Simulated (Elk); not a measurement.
# Which kernel shows the exciton? All-electron spectra of CdS (Hawleyite), part 2 of 2

Aim: the absorption spectrum of CdS (Hawleyite) from independent particles, RPA, two TDDFT kernels and the Bethe-Salpeter equation.

Elk 11.2.3 (patched build); PBE with a scissors shift, linear response and BSE, all-electron APW+lo. Known limits of the many-body steps: not at the basis limit; coarse k mesh; bindings not settled in the k mesh.

So far. Step 8 (Adiabatic LDA kernel): ε(0) = 5.46, tallest peak 10.5 at 7.22 eV. Step 10 (BSE): ε(0) = 5.95, tallest peak 9.87 at 6.42 eV; lowest state 2.512 eV.

**11. BSE, triplet (no exchange term)**

Level of this step: Bethe-Salpeter equation on PBE with a scissors shift, all-electron APW+lo (Elk).

File elk.in:

```
tasks
  185
  186
  187

xctype
  20

rgkmax
  8.5

gmaxvr
  18.0

lmaxapw
  10

lmaxo
  8

nxlo
  2

lorbcnd
  .true.

autolinengy
  .true.

tshift
  .false.

ngridk
  4 4 4

vkloff
  0.05 0.15 0.25

nempty
  10

swidth
  0.00551

scissor
  0.05678

gmaxrf
  2.5

wplot
  233 100 0
  0.0 0.4295

optcomp
  1 1
  2 2
  3 3

nvbse
  3

ncbse
  3

hxbse
  .false.

sppath
  './'

avec
  -0.0000000000 5.5113862425 5.5113862425
  5.5113862425 -0.0000000000 5.5113862425
  5.5113862425 5.5113862425 -0.0000000000

atoms
  2
  'Cd.in'
  1
  0.0000000000 0.0000000000 0.0000000000
  'S.in'
  1
  0.2500000000 0.2500000000 0.2500000000
```

Command:

```
$ OMP_NUM_THREADS=8 elk > log
```

Numbers of over 12 decimals in the logs are rounded to 6 here.

Output:

```text
┌─────────────────────────────────┐
│ Elk code version 11.2.3 started │
└─────────────────────────────────┘

Info(readinput): the functional depends on the density's gradient
 muffin-tin radial points multiplied by    2.00000
 (not where nrmtscf is given)

┌────────────────────┐
│ Current task : 185 │
└────────────────────┘
Info(checkmt): changed muffin-tin radius of species 1 (Cd) from   2.6000 to   2.5583
Info(checkmt): changed muffin-tin radius of species 2 (S) from   2.2000 to   2.1647

Info(writehmlbse): setting up BSE Hamiltonian matrix
Info(hmldbse): 1 of 64 k-points
Info(hmldbse): 8 of 64 k-points
[... further progress lines ...]

Info(writehmlbse): BSE Hamiltonian matrix written to HMLBSE.OUT

┌────────────────────┐
│ Current task : 186 │
└────────────────────┘
Info(writeevbse): diagonalising the BSE Hamiltonian matrix

Info(writeevbse):
 BSE eigenvectors and eigenvalues written to EVBSE.OUT
 BSE eigenvalues written to EIGVAL_BSE.OUT

┌────────────────────┐
│ Current task : 187 │
└────────────────────┘

Info(dielectric_bse):
 dielectric tensor written to EPSILON_BSE_ij.OUT
 for components
  i = 1, j = 1
  i = 2, j = 2
  i = 3, j = 3

┌──────────────────┐
│ Elk code stopped │
└──────────────────┘
```

Elapsed: 15 s, on 8 threads of Arm Neoverse V2, shared host; peak memory 0.2 GiB; 2 min of CPU time.

The lowest triplet lies at 2.489 eV; without spin-orbit coupling triplets are dark, so no spectrum is read.

**12. BSE, no direct term**

Edit elk.in of step 11 so:

```diff
@@ -65,3 +65,3 @@
 
-hxbse
+hdbse
   .false.
```

Command:

```
$ OMP_NUM_THREADS=8 elk > log
```

Output:

```text
┌─────────────────────────────────┐
│ Elk code version 11.2.3 started │
└─────────────────────────────────┘

Info(readinput): the functional depends on the density's gradient
 muffin-tin radial points multiplied by    2.00000
 (not where nrmtscf is given)

┌────────────────────┐
│ Current task : 185 │
└────────────────────┘
Info(checkmt): changed muffin-tin radius of species 1 (Cd) from   2.6000 to   2.5583
Info(checkmt): changed muffin-tin radius of species 2 (S) from   2.2000 to   2.1647

Info(writehmlbse): setting up BSE Hamiltonian matrix
Info(hmlxbse): 1 of 64 k-points
Info(hmlxbse): 5 of 64 k-points
[... further progress lines ...]

Info(writehmlbse): BSE Hamiltonian matrix written to HMLBSE.OUT

┌────────────────────┐
│ Current task : 186 │
└────────────────────┘
Info(writeevbse): diagonalising the BSE Hamiltonian matrix

Info(writeevbse):
 BSE eigenvectors and eigenvalues written to EVBSE.OUT
 BSE eigenvalues written to EIGVAL_BSE.OUT

┌────────────────────┐
│ Current task : 187 │
└────────────────────┘

Info(dielectric_bse):
 dielectric tensor written to EPSILON_BSE_ij.OUT
 for components
  i = 1, j = 1
  i = 2, j = 2
  i = 3, j = 3

┌──────────────────┐
│ Elk code stopped │
└──────────────────┘
```

The job ended after 7 s (8 threads; peak memory 0.21 GiB; 56 s of CPU time).

ε(0) = 4.89, tallest peak 10.8 at 7.27 eV; lowest state 2.990 eV.

**13. BSE, fewer transitions**

Edit elk.in of step 12 so:

```diff
@@ -60,9 +60,6 @@
 nvbse
-  3
+  2
 
 ncbse
-  3
-
-hdbse
-  .false.
+  2
```

Command:

```
$ OMP_NUM_THREADS=8 elk > log
```

Output:

```text
┌─────────────────────────────────┐
│ Elk code version 11.2.3 started │
└─────────────────────────────────┘

Info(readinput): the functional depends on the density's gradient
 muffin-tin radial points multiplied by    2.00000
 (not where nrmtscf is given)

┌────────────────────┐
│ Current task : 185 │
└────────────────────┘
Info(checkmt): changed muffin-tin radius of species 1 (Cd) from   2.6000 to   2.5583
Info(checkmt): changed muffin-tin radius of species 2 (S) from   2.2000 to   2.1647

Info(writehmlbse): setting up BSE Hamiltonian matrix
Info(hmlxbse): 1 of 64 k-points
Info(hmlxbse): 8 of 64 k-points
[... further progress lines ...]

Info(writehmlbse): BSE Hamiltonian matrix written to HMLBSE.OUT

┌────────────────────┐
│ Current task : 186 │
└────────────────────┘
Info(writeevbse): diagonalising the BSE Hamiltonian matrix

Info(writeevbse):
 BSE eigenvectors and eigenvalues written to EVBSE.OUT
 BSE eigenvalues written to EIGVAL_BSE.OUT

┌────────────────────┐
│ Current task : 187 │
└────────────────────┘

Info(dielectric_bse):
 dielectric tensor written to EPSILON_BSE_ij.OUT
 for components
  i = 1, j = 1
  i = 2, j = 2
  i = 3, j = 3

┌──────────────────┐
│ Elk code stopped │
└──────────────────┘
```

Wall time 15 s (8 threads); peak memory 0.2 GiB.

ε(0) = 5.28, tallest peak 9.55 at 6.42 eV; lowest state 2.514 eV.

**14. BSE, beyond Tamm-Dancoff**

Edit elk.in of step 13 so:

```diff
@@ -60,6 +60,9 @@
 nvbse
-  2
+  3
 
 ncbse
-  2
+  3
+
+bsefull
+  .true.
```

Command:

```
$ OMP_NUM_THREADS=8 elk > log
```

Output:

```text
┌─────────────────────────────────┐
│ Elk code version 11.2.3 started │
└─────────────────────────────────┘

Info(readinput): the functional depends on the density's gradient
 muffin-tin radial points multiplied by    2.00000
 (not where nrmtscf is given)

┌────────────────────┐
│ Current task : 185 │
└────────────────────┘
Info(checkmt): changed muffin-tin radius of species 1 (Cd) from   2.6000 to   2.5583
Info(checkmt): changed muffin-tin radius of species 2 (S) from   2.2000 to   2.1647

Info(writehmlbse): setting up BSE Hamiltonian matrix
Info(hmlxbse): 1 of 64 k-points
Info(hmlxbse): 5 of 64 k-points
[... further progress lines ...]

Info(writehmlbse): BSE Hamiltonian matrix written to HMLBSE.OUT

┌────────────────────┐
│ Current task : 186 │
└────────────────────┘
Info(writeevbse): diagonalising the BSE Hamiltonian matrix

Info(writeevbse):
 BSE eigenvectors and eigenvalues written to EVBSE.OUT
 BSE eigenvalues written to EIGVAL_BSE.OUT

┌────────────────────┐
│ Current task : 187 │
└────────────────────┘

Info(dielectric_bse):
 dielectric tensor written to EPSILON_BSE_ij.OUT
 for components
  i = 1, j = 1
  i = 2, j = 2
  i = 3, j = 3

┌──────────────────┐
│ Elk code stopped │
└──────────────────┘
```

The job ended after 39 s (8 threads; peak memory 0.22 GiB).

ε(0) = 5.96, tallest peak 10.0 at 6.42 eV; lowest state 2.511 eV.

**15. BSE, another G cutoff than the screening file's**

Edit elk.in of step 14 so:

```diff
@@ -48,3 +48,3 @@
 gmaxrf
-  2.5
+  3.5
 
@@ -64,5 +64,2 @@
   3
-
-bsefull
-  .true.
```

Command:

```
$ OMP_NUM_THREADS=8 elk > log
```

Output:

```text
┌─────────────────────────────────┐
│ Elk code version 11.2.3 started │
└─────────────────────────────────┘

Info(readinput): the functional depends on the density's gradient
 muffin-tin radial points multiplied by    2.00000
 (not where nrmtscf is given)

┌────────────────────┐
│ Current task : 185 │
└────────────────────┘
Info(checkmt): changed muffin-tin radius of species 1 (Cd) from   2.6000 to   2.5583
Info(checkmt): changed muffin-tin radius of species 2 (S) from   2.2000 to   2.1647

Info(writehmlbse): setting up BSE Hamiltonian matrix
Info(hmlxbse): 1 of 64 k-points
Info(hmlxbse): 2 of 64 k-points
[... further progress lines ...]

Error(getcfgq): the file is not of this copy's label : EPSINV.OUT
 make it anew with this program

Program received signal SIGSEGV: Segmentation fault - invalid memory reference.

Backtrace for this error:

Program received signal SIGSEGV: Segmentation fault - invalid memory reference.

Program received signal SIGSEGV: Segmentation fault - invalid memory reference.

Backtrace for this error:
```

Run time: 6.3 s. Hardware: 8 threads; peak memory 0.21 GiB.

The run stopped with an error after 6.3 s.

The program's words: Error(getcfgq): the file is not of this copy's label : EPSINV.OUT make it anew with this program Program received signal SIGSEGV: Segmentation fault - invalid memory reference.

The fault put into this input: another G cutoff than the screening file's.

**16. The spectra together**

All on the shifted 4×4×4 mesh, broadened by 0.15 eV. Times are wall times on 8 threads of Arm Neoverse V2, shared host, good to a factor of about two. BSE times leave out the screening step.

```tsv
level	ε(0)	tallest peak (eV)	height	lowest state (eV)	binding (eV)	time
independent particles	5.76	7.22	12.8	-	-	1.4 s
RPA with local fields	5.33	7.22	9.95	-	-	2.7 s
bootstrap kernel	6.03	7.17	9.95	-	-	2.6 s
adiabatic LDA kernel	5.46	7.22	10.5	-	-	4.2 s
BSE	5.95	6.42	9.87	2.512	0.465	21 s
BSE, triplet (no exchange term)	-	-	-	2.489	0.488	15 s
BSE, no direct term	4.89	7.27	10.8	2.990	-0.013	7 s
BSE, fewer transitions	5.28	6.42	9.55	2.514	0.463	15 s
BSE, beyond Tamm-Dancoff	5.96	6.42	10.0	2.511	0.466	39 s
```

**17. Outcome**

```
PBE gap               : 1.14 eV
TB09 gap              : 2.69 eV (loop not fully converged; the shift rests on it)
lowest exciton, BSE   : 2.51 eV (not settled in the k mesh)
kernel nearest to BSE : bootstrap kernel
```

**Reading.** Judged by the weight under ε₂ up to 1 eV above the direct gap, bootstrap kernel comes nearest to BSE (72 % of it); the others hold 52 % (RPA with local fields), 51 % (adiabatic LDA kernel) and 50 % (independent particles). BSE puts the lowest exciton at 2.51 eV, 0.47 eV under the least direct gap on this mesh; one mesh cell's Coulomb term is 0.52 eV, so the binding is not shown settled. Local fields lower ε(0) from 5.76 to 5.33. BSE gives 5.95 from its narrow window of bands, against 4.89 without the direct term. No kernel puts its tallest peak under the direct gap; smaller peaks under it are not judged by this test. The variant «triplet (no exchange term)» moves the lowest state by −0.023 eV. The variant «no direct term» moves the lowest state by +0.479 eV. The variant «fewer transitions» moves the lowest state by +0.003 eV. The variant «beyond Tamm-Dancoff» moves the lowest state by under 1 meV. The mesh is coarse, so peak shapes are jagged and only trends between levels carry over. The shifted mesh breaks the symmetry, so axes that should agree can differ.

[Paths, hosts, dates, memory and timing lines, banners, echoed tables and standing remarks are left out of the program output.]

[Logs are printed without paths, hosts, clocks, repeated set-up lines and the standing remarks that a program may print on its own settings, such as how far it seeks lower states.]

[Runs of the session that timed out or met a known fault of the program may be left out.]

[Hosts, paths, dates, database ids (printed as entryN), source tags and the programs' standing remarks are cut or masked in the printed files.]
